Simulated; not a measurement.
# MoSeS (model structure) sheet: optical absorption, part 2 of 2

Wanted: the polarisability per area and the absorbance of a MoSeS (model structure) sheet. The cell was made here by substitution or stacking, whether or not such a phase is known.

DFT, PBE, plane-wave PAW, default files, scalar-relativistic, independent-particle optical response without local fields.

So far: The starting structure; Relaxation.

## Step 3: Ground state and bands

First the ground state: is it a metal or has it a gap?

This step: DFT, PBE, plane-wave PAW, default files, scalar-relativistic, ground state.

Contents of input.yaml:

```yaml
crystal:
  lattice:
    - [3.2512030372, 2.9e-09, 0.0]
    - [-1.6256015211, 2.8156244216, 0.0]
    - [0.0, 0.0, 30.2927842018]
  atoms:
    - { symbol: Mo, position: [0.0, 0.0, 0.313820832] }
    - { symbol: Se, position: [0.6666666667, 0.3333333333, 0.370071588] }
    - { symbol: S, position: [0.6666666667, 0.3333333333, 0.2633775242] }
  periodic: [true, true, false]
kpoints:
  mp_grid: { grid: [9, 9, 1] }
  band_path:
    path:
      - [0.0, 0.0, 0.0]
      - [0.5, 0.0, 0.0]
      - [0.33333333, 0.33333333, 0.0]
      - [0.0, 0.0, 0.0]
    npoints: 20
scf:
  occupations: { method: fermi_dirac, width: 0.05 }
  n_extra_bands: 7
hamiltonian:
  xc: pbe
  pseudopotentials: { kind: paw }
output:
  forces: true
  stress: true
  populations: true
  write_bands: true
  write_density: true
  write_potential: true
  elf: true
  volumetric_format: npy
```

Launch:

```console
$ dft run input.yaml --threads 4 --pin off --max-ram 8192MiB --backend cpu --events-out ev --progress --plain --runs-dir out
```

Numbers of over 12 decimals in the logs are rounded to 6 here.

Output:

```text
[...]
Crystal: 3 atoms, lattice volume = 277.305 Å³
Basis set: ecut = 420 eV, 5525 PW (Γ), exchange–correlation on 48×48×432 points (8 copies of the dense FFT grid, shifted against one another)
Bands: 25, of which v1, the nominal top of the filled ones, is band 18 counted from 1 (17 counted from 0)
Symmetry: 6 space group operations
[...]
k-points: 12 of 81 (time reversal used)
[...]
SCF iter   1: F=—  HF=-11329.496311 eV  |F-HF|=—  |Δ(HF+E_count)|=         —  Δρ=2.90e-3  dr2=1.42e-1  ethr=1.77e-3  ⟨swp⟩=14.9  Hψ=2529  notcnv=0
[...]
SCF iter   9: F=-11329.494289 eV  HF=-11329.494289 eV  |F-HF|=4.77e-8  |Δ(HF+E_count)|=   1.44e-7  Δρ=3.08e-6  dr2=6.07e-8  ethr=2.78e-10  ⟨swp⟩=25.8  Hψ=3480  notcnv=0
SCF 1 converged in 9 iterations: F = -11329.494289 eV  dr2 = 6.07e-8
[...]
NSCF: frozen V_eff on 61 k-points
SCF converged after 9 iterations
Free energy (F): -11329.494289 eV
[...]
Internal energy: -11329.494289 eV  (E = F + TS)
E sigma→0 (E₀):  -11329.494289 eV
Entropy (-TS):   -0.000000 eV (-0.000 meV/atom)
Fermi energy:    -4.852174 eV
[...]
--- Forces (eV/Å), atoms counted from 1 ---
  atom   1  Mo     0.00000000     0.00000000     0.00066224
  atom   2  Se     0.00000000     0.00000000    -0.00053681
  atom   3  S      0.00000000    -0.00000000    -0.00015973
  max |Σ_I F_I| component: 3.43e-5 eV/Å
--- 2D stress c σ (N/m, compression-positive) ---
        0.001125       0.000000       0.000000
        0.000000       0.001125       0.000000
        0.000000       0.000000       0.000000
  P = ½ c Tr σ = 0.0011 N/m
--- Band table (eV; the first three rows and the last of 12) ---
  k-point 0: bands = [... 14 lower, -7.5327, -6.8423, -6.8423, -5.6446, -2.8440, -2.8440, -2.5215, -2.5215, ... 3 higher]
  k-point 1: bands = [... 14 lower, -7.9101, -7.0591, -6.7232, -5.7232, -3.1802, -3.0254, -2.7999, -2.5237, ... 3 higher]
  k-point 2: bands = [... 14 lower, -7.9413, -7.1738, -6.9417, -6.1457, -3.6997, -3.2219, -2.9532, -2.0391, ... 3 higher]
  k-point 11: bands = [... 14 lower, -9.0931, -8.5171, -7.7343, -5.6563, -4.0897, -2.8074, -2.3471, -1.0586, ... 3 higher]
  the weakly bound empty levels are not read free of the cell's end (no_gap_told)
--- Löwdin populations: 3 sites ---
  site symbol       q [e]
     0     Mo     13.7008
     1     Se     16.0373
     2      S      6.0749
  spilling = 0.005197 (of n_electrons = 36.000000)
```

Elapsed: 10 s, on 4 threads of Intel Xeon Platinum 8259CL at 2.50GHz (Skylake/Cascade Lake), shared host; peak memory 0.73 GiB; 37 s of CPU time.

The column dr2 measures how far the density is from self-consistency, as an energy; F and HF (Harris–Foulkes) agree once it is small.

Numbers from this step:

```
free energy                  : -11329.4943 eV
Fermi energy                 : -4.852 eV
gap by band count            : 1.555 eV
electrons                    : 36
symmetry operations          : 6
gap on the path              : 1.555 eV
least direct gap on the path : 1.567 eV
```

There is a gap, 1.55 eV on the path, so no carriers' term is needed.

Electronic bands along the path, in eV, zero at the Fermi level; v1 is the highest filled band, c1 the lowest empty one:

| point | v4 | v3 | v2 | v1 | c1 | c2 | c3 | c4 |
| --- | --- | --- | --- | --- | --- | --- | --- | --- |
| Γ | -2.68 | -1.99 | -1.99 | -0.79 | 2.01 | 2.01 | 2.33 | 2.33 |
| halfway | -3.17 | -2.24 | -2.19 | -1.43 | 1.14 | 1.53 | 2.02 | 2.93 |
| M | -3.75 | -2.66 | -1.55 | -1.41 | 1.27 | 1.70 | 2.88 | 3.37 |
| halfway | -3.82 | -3.07 | -2.65 | -1.04 | 1.16 | 1.99 | 2.52 | 3.34 |
| K | -4.24 | -3.67 | -2.88 | -0.80 | 0.76 | 2.04 | 2.50 | 3.79 |
| halfway | -3.80 | -2.58 | -1.95 | -1.39 | 0.94 | 1.50 | 1.82 | 3.21 |
| Γ | -2.68 | -1.99 | -1.99 | -0.79 | 2.01 | 2.01 | 2.33 | 2.33 |

ELF in the ca plane at fractional y = 0.333, with atoms of Se and S within 0.2 Å of it. It is the smooth field of the valence electrons, not physical close to the nuclei.

Ten even steps from '0' (0.00) to '9' (0.94), each cell a mean:
```
00000000002478888852136778887420000000000000
00000000014799954773246646898742000000000000
00000000025799921573246513899752000000000000
00000000014689965773247756898741000000000000
00000000001368888752136778876420000000000000
00000000000012445322222454431000000000000000
00000000000000112113321221100000000000000000
00000000000013455422223555532100000000000000
```
Atoms in or near the plane, at fractional coordinates: Se at (0.37, 0.67), S at (0.26, 0.67).

Electrostatic potential energy in the ca plane at fractional y = 0.333, with atoms of Se and S within 0.2 Å of it. With pseudopotentials it is smooth inside the atoms' cores, unlike the true potential.

Ten even steps from '0' (-31 eV) to '9' (0 eV), each cell a mean:
```
99999999999998522577776322589999999999999999
99999999999996100058873244268999999999999999
99999999999995000048873355258999999999999999
99999999999997100058874233268999999999999999
99999999999998643577676433589999999999999999
99999999999999988764457777899999999999999999
99999999999999998753247888999999999999999999
99999999999999888764457777899999999999999999
```
Atoms in or near the plane, at fractional coordinates: Se at (0.37, 0.67), S at (0.26, 0.67).

## Step 4: Spectrum

With the density converged, the vertical transitions are summed over the zone.

This step: DFT, PBE, plane-wave PAW, default files, scalar-relativistic, independent-particle optical response without local fields.

input.yaml, the sections that differ from step 3:

```yaml
kpoints:
  mp_grid: { grid: [9, 9, 1] }
scf:
  occupations: { method: fixed }
output:
  optics:
    e_range: [0, 12]
    de: 0.05
    sigma: 0.15
    nscf_kmesh: { grid: [18, 18, 1] }
    bands: { spectra_wanted_up_to: 12 }
# crystal, hamiltonian: as in step 3
```

Output:

```text
[...]
Crystal: 3 atoms, lattice volume = 277.305 Å³
Basis set: ecut = 420 eV, 5525 PW (Γ)
Bands: 22, of which v1, the nominal top of the filled ones, is band 18 counted from 1 (17 counted from 0)
Symmetry: 6 space group operations
[...]
k-points: 12 of 81 (time reversal used)
[...]
SCF iter   1: F=—  HF=-11329.496092 eV  |F-HF|=—  |Δ(HF+E_count)|=         —  Δρ=2.90e-3  dr2=1.42e-1  ethr=1.77e-3  ⟨swp⟩=7.5  Hψ=1453  notcnv=0  defer=23
[...]
SCF iter  12: F=-11329.494270 eV  HF=-11329.494270 eV  |F-HF|=2.18e-11  |Δ(HF+E_count)|=  4.73e-11  Δρ=3.53e-8  dr2=3.13e-12  ethr=1.00e-12  ⟨swp⟩=9.8  Hψ=1694  notcnv=0
SCF 1 converged in 12 iterations: F = -11329.494270 eV  dr2 = 3.13e-12
[...]
output.optics: what the bands over the 53 summed would add to eps1, eps2 and the energy-loss function is held between a lower and an upper bound (7 Lanczos steps). eps1, eps2 and their loss function (loss_summed_bands) are given on every row as the summed bands alone make them. Along an axis, on a row where the two bounds hold the loss function to about 1 % of the greater of itself and 0.5 % of |1/eps|, its cell (loss_completed) is given, with the completed eps1 and eps2 that it is formed of (a cell that is left empty reads nan in the table and null in the record). The two bounds hold it so along every axis on all 241 rows up to 12.000 eV. [rest of the remark cut]
SCF converged after 12 iterations
Free energy (F): -11329.494270 eV
[...]
Internal energy: -11329.494270 eV  (E = F + TS)
E sigma→0 (E₀):  -11329.494270 eV
Fermi energy:    -5.644345 eV
[...]
--- Band table (eV; the first three rows and the last of 12) ---
  k-point 0: bands = [... 14 lower, -7.5325, -6.8420, -6.8420, -5.6443, -2.8438, -2.8438, -2.5213, -2.5213]
  k-point 1: bands = [... 14 lower, -7.9099, -7.0589, -6.7230, -5.7230, -3.1800, -3.0251, -2.7996, -2.5235]
  k-point 2: bands = [... 14 lower, -7.9410, -7.1736, -6.9415, -6.1454, -3.6995, -3.2217, -2.9529, -2.0388]
  k-point 11: bands = [... 14 lower, -9.0929, -8.5169, -7.7341, -5.6561, -4.0894, -2.8072, -2.3469, -1.0583]
```

The job ended after 47 s (4 threads; peak memory 1.4 GiB).

This step gave:

```
static polarisability along x                         : 7.977 Å
onset (0.5 % absorbance, or the direct gap if higher) : 1.567 eV
strongest absorbance peak                             : 2.922 eV
peak absorbance                                       : 23.52 %
least direct gap on the mesh                          : 1.567 eV
bands summed                                          : 53
spectra valid up to                                   : 16.06 eV
program's estimate of the k-sum error in Im epsilon   : 0.05 %
electrons in the f-sum                                : 20.29
```

The absorbance of the free sheet, E ∥ x or y has structure finer than the step of the table below, so its rows give means over 0.5 eV, whole bins alone (the curve runs from 0 to 12 eV). Peaks (eV: height): 2.90: 23.4, 3.55: 18.1, 4.85: 16.8, 5.85: 15.2, 10.10: 16.5.

Table of absorbance of the free sheet, E ∥ x or y by photon energy; means over each step:

photon energy (eV), absorbance of the free sheet, E ∥ x or y (%) and a bar:
```
      1.0        0.0 
      1.5        1.7 ###
      2.0        5.8 #########
      2.5       16.2 #########################
      3.0       19.4 ##############################
      3.5       16.6 ##########################
      4.0       17.0 ##########################
      4.5       14.1 ######################
      5.0       14.9 #######################
      5.5       13.9 ######################
      6.0       14.6 #######################
      6.5       10.2 ################
      7.0        7.6 ############
      7.5        6.2 ##########
      8.0        4.9 ########
      8.5        7.6 ############
      9.0        8.6 #############
      9.5       10.7 ################
     10.0       15.5 ########################
     10.5       15.4 ########################
     11.0       14.2 ######################
     11.5       12.4 ###################
```

Table of Im polarisability per area, E ∥ x or y by photon energy; read off at these points:

| photon energy (eV) | Im polarisability per area, E ∥ x or y (Å) |
| --- | --- |
| 1.000 | 0 |
| 1.250 | 0.00702 |
| 1.500 | 1.28 |
| 1.750 | 4.30 |
| 2.000 | 4.33 |
| 2.250 | 7.96 |
| 2.450 | 14.2 |
| 2.500 | 14.1 |
| 2.750 | 12.9 |
| 2.900 | 17.0 |
| 3.000 | 14.9 |
| 3.250 | 8.07 |
| 3.500 | 9.88 |
| 3.550 | 9.91 |
| 3.750 | 8.14 |
| 4.000 | 8.54 |
| 4.250 | 7.21 |
| 4.500 | 5.23 |
| 4.750 | 6.27 |
| 4.850 | 6.62 |
| 5.000 | 5.81 |
| 5.250 | 4.10 |
| 5.500 | 4.96 |
| 5.750 | 4.81 |
| 6.000 | 4.69 |
| 6.250 | 3.39 |
| 6.500 | 2.84 |
| 6.750 | 1.94 |
| 7.000 | 1.92 |
| 7.250 | 1.91 |
| 7.500 | 1.44 |
| 7.750 | 0.785 |
| 8.000 | 1.02 |
| 8.250 | 1.28 |
| 8.500 | 1.55 |
| 8.750 | 1.59 |
| 9.000 | 1.61 |
| 9.250 | 1.79 |
| 9.500 | 1.93 |
| 9.750 | 2.36 |
| 10.000 | 3.07 |
| 10.050 | 3.10 |
| 10.250 | 3.01 |
| 10.500 | 2.71 |
| 10.750 | 2.55 |
| 11.000 | 2.37 |
| 11.250 | 2.28 |
| 11.500 | 1.91 |
| 11.750 | 1.72 |
| 12.000 | 1.53 |

The Re polarisability per area, E ∥ x or y by photon energy:

| photon energy (eV) | Re polarisability per area, E ∥ x or y (Å) |
| --- | --- |
| 0.0 | 7.98 |
| 0.5 | 8.22 |
| 1.0 | 9.12 |
| 1.5 | 12.6 |
| 2.0 | 12.1 |
| 2.5 | 9.24 |
| 3.0 | -0.565 |
| 3.5 | 1.43 |
| 4.0 | -0.329 |
| 4.5 | -1.22 |
| 5.0 | -2.22 |
| 5.5 | -1.12 |
| 6.0 | -2.19 |
| 6.5 | -2.41 |
| 7.0 | -1.51 |
| 7.5 | -1.87 |
| 8.0 | -0.399 |
| 8.5 | -0.126 |
| 9.0 | 0.0738 |
| 9.5 | 0.368 |
| 10.0 | 0.132 |
| 10.5 | -0.808 |
| 11.0 | -1.15 |
| 11.5 | -1.46 |
| 12.0 | -1.33 |

## Step 5: Static response with local fields

A static field by perturbation theory: the induced potential is included, and the Born charges come with it.

This step: DFT, PBE, plane-wave PAW, default files, scalar-relativistic, static field response by perturbation theory with local fields.

Changes to input.yaml since step 4:

```diff
@@ -17,8 +17,2 @@
   pseudopotentials: { kind: paw }
-output:
-  optics:
-    e_range: [0, 12]
-    de: 0.05
-    sigma: 0.15
-    nscf_kmesh: { grid: [18, 18, 1] }
-    bands: { spectra_wanted_up_to: 12 }
+dielectric: {}
```

Output:

```text
[...]
Crystal: 3 atoms, lattice volume = 277.305 Å³
Basis set: ecut = 420 eV, 5525 PW (Γ), exchange–correlation on 48×48×432 points (8 copies of the dense FFT grid, shifted against one another)
Bands: 22, of which v1, the nominal top of the filled ones, is band 18 counted from 1 (17 counted from 0)
Symmetry: 6 space group operations
k-points: 25 of 81 (irreducible under 2 space group operations, time reversal used)
[...]
SCF iter   1: F=—  HF=-11329.496107 eV  |F-HF|=—  |Δ(HF+E_count)|=         —  Δρ=2.90e-3  dr2=1.42e-1  ethr=1.77e-3  ⟨swp⟩=7.6  Hψ=3059  notcnv=0  defer=48
[...]
SCF iter  12: F=-11329.494289 eV  HF=-11329.494289 eV  |F-HF|=7.28e-11  |Δ(HF+E_count)|=  2.82e-10  Δρ=5.71e-8  dr2=1.00e-11  ethr=1.00e-12  ⟨swp⟩=10.6  Hψ=2951  notcnv=0
SCF 1 converged in 12 iterations: F = -11329.494289 eV  dr2 = 1.00e-11
[...]
DFPT response loops at Γ: preconditioner auto → none (the input reference at scf.mixing.eps_inf says where Resta's filter doesn't serve); β = 0.50; Broyden in place of MSR1
── the response to a field inside a basis, on 12×12×1 k-points: an SCF that follows is theirs, and a resumed run solves both again ──
Bands: 19, of which v1, the nominal top of the filled ones, is band 18 counted from 1 (17 counted from 0)
k-points: 42
[...]
Eigensolver: Dense (42 Hₖ)
SCF iter   1: F=—  HF=-11329.485179 eV  |F-HF|=—  |Δ(HF+E_count)|=         —  Δρ=9.48e-5  dr2=4.82e-6  ethr=1.00e-1
[...]
SCF iter   4: F=-11329.485185 eV  HF=-11329.485185 eV  |F-HF|=2.26e-8  |Δ(HF+E_count)|=   1.92e-7  Δρ=3.17e-6  dr2=4.30e-8  ethr=3.72e-9
SCF 1 converged in 4 iterations: F = -11329.485185 eV  dr2 = 4.30e-8
[...]
SCF converged after 12 iterations
Free energy (F): -11329.494289 eV
[...]
Internal energy: -11329.494289 eV  (E = F + TS)
E sigma→0 (E₀):  -11329.494289 eV
Fermi energy:    -5.644501 eV
[...]
--- Band table (eV; the first three rows and the last of 25) ---
  k-point 0: bands = [... 14 lower, -7.5327, -6.8422, -6.8422, -5.6445, -2.8439, -2.8439, -2.5215, -2.5215]
  k-point 1: bands = [... 14 lower, -7.9100, -7.0590, -6.7231, -5.7231, -3.1802, -3.0253, -2.7998, -2.5237]
  k-point 2: bands = [... 14 lower, -7.9412, -7.1738, -6.9416, -6.1455, -3.6997, -3.2218, -2.9531, -2.0390]
  k-point 24: bands = [... 14 lower, -8.8149, -8.0533, -7.0590, -6.2108, -3.7334, -3.2457, -2.7699, -1.4168]
--- Dielectric response (ions clamped): 3 representative field directions + reference, inside a basis on a mesh of 144 k-points (Σ response iterations 21) ---
  ε∞ (high-frequency dielectric tensor):
        4.137477     0.000000     0.000000
        0.000000     4.137477    -0.000000
        0.000000    -0.000000     1.176071
  α∞ (the layer's polarisability for a field applied outside it; Å, Gaussian; ε∞ is over the cell's 30.293 Å):
        7.563274     0.000000     0.000000
        0.000000     7.563274    -0.000000
        0.000000    -0.000000     0.424441
  Born effective charges Z* (e; rows j = field, columns β = displacement):
    site 0:
        -1.39402   -0.00000   -0.00000
        -0.00000   -1.39402    0.00000
        -0.00000    0.00000   -0.07854
    site 1:
         0.96880    0.00000    0.00000
         0.00000    0.96880    0.00000
         0.00000   -0.00000    0.04573
    site 2:
         0.42522    0.00000    0.00000
         0.00000    0.42522   -0.00000
         0.00000   -0.00000    0.03281
  Z* charge neutrality: 1.040e-3 e pre-enforcement
  solved inside a basis spanned on kpoints, on 12×12×1 k-points transformed towards the longest dipole: ε∞ is read to err by 1.3e-2, Z* by 1.7e-2 e (field_mesh: kpoints solves on kpoints); Z* is corrected for what the basis lacks
```

Elapsed: 55 s, on 4 threads; peak memory 1.2 GiB.

Numbers from this step:

| Quantity | Value |
| --- | --- |
| static polarisability along x | 7.563 Å |

Polarisability per area with local fields (Å):

```
7.56 0.00 0.00
0.00 7.56 0.00
0.00 0.00 0.42
```

Diagonal elements. Born, by row:

| atom | Z*xx (e) | Z*yy (e) | Z*zz (e) |
| --- | --- | --- | --- |
| Mo1 | -1.394 | -1.394 | -0.079 |
| Se2 | 0.969 | 0.969 | 0.046 |
| S3 | 0.425 | 0.425 | 0.033 |

The principal values of the polarisability per area with local fields are 0.42, 7.56 and 7.56 Å.

## Step 6: Results

```
gap on the path                                                   : 1.55 eV
least direct gap on the path                                      : 1.57 eV
static polarisability along x                                     : 7.98 Å
onset (0.5 % absorbance, or the direct gap if higher)             : 1.57 eV
strongest absorbance peak                                         : 2.92 eV
peak absorbance                                                   : 23.5 %
static polarisability along x (static response with local fields) : 7.56 Å
```

At this level (PBE, independent particles) the MoSeS sheet has a static in-plane polarisability of 7.98 Å (7.56 Å with local fields) and absorbs 10.1 % of green light at normal incidence. The gap on the path, 1.55 eV, is indirect by a hair: the least direct gap lies 12 meV higher. Lines 0.15 eV wide carry a tail of absorption under the direct gap, past the threshold already at 1.43 eV. In the base run the highest peak of the absorbance is 23.5 % of normally incident light, at 2.92 eV (E ∥ x, up to 12 eV). With local fields and the functional's kernel the static response is 7.56 against 7.98 for independent particles (-5 %). In the base spectrum excitons and phonon-assisted transitions are missing, and so are local fields; PBE gaps are as a rule too small, which pulls the onset down and the polarisability up. In the base run ε includes the program's bounded estimate of what the bands above those summed add. In the base run the cell is 30.3 Å high, and the in-plane polarisability is (ε − 1) times that height over 4π; a run in another cell uses its own height.

[Logs are printed without paths, hosts, clocks, repeated set-up lines and the standing remarks that a program may print on its own settings, such as how far it seeks lower states.]

[Hosts, paths, dates, database ids (printed as entryN), source tags and the programs' standing remarks are cut or masked in the printed files.]
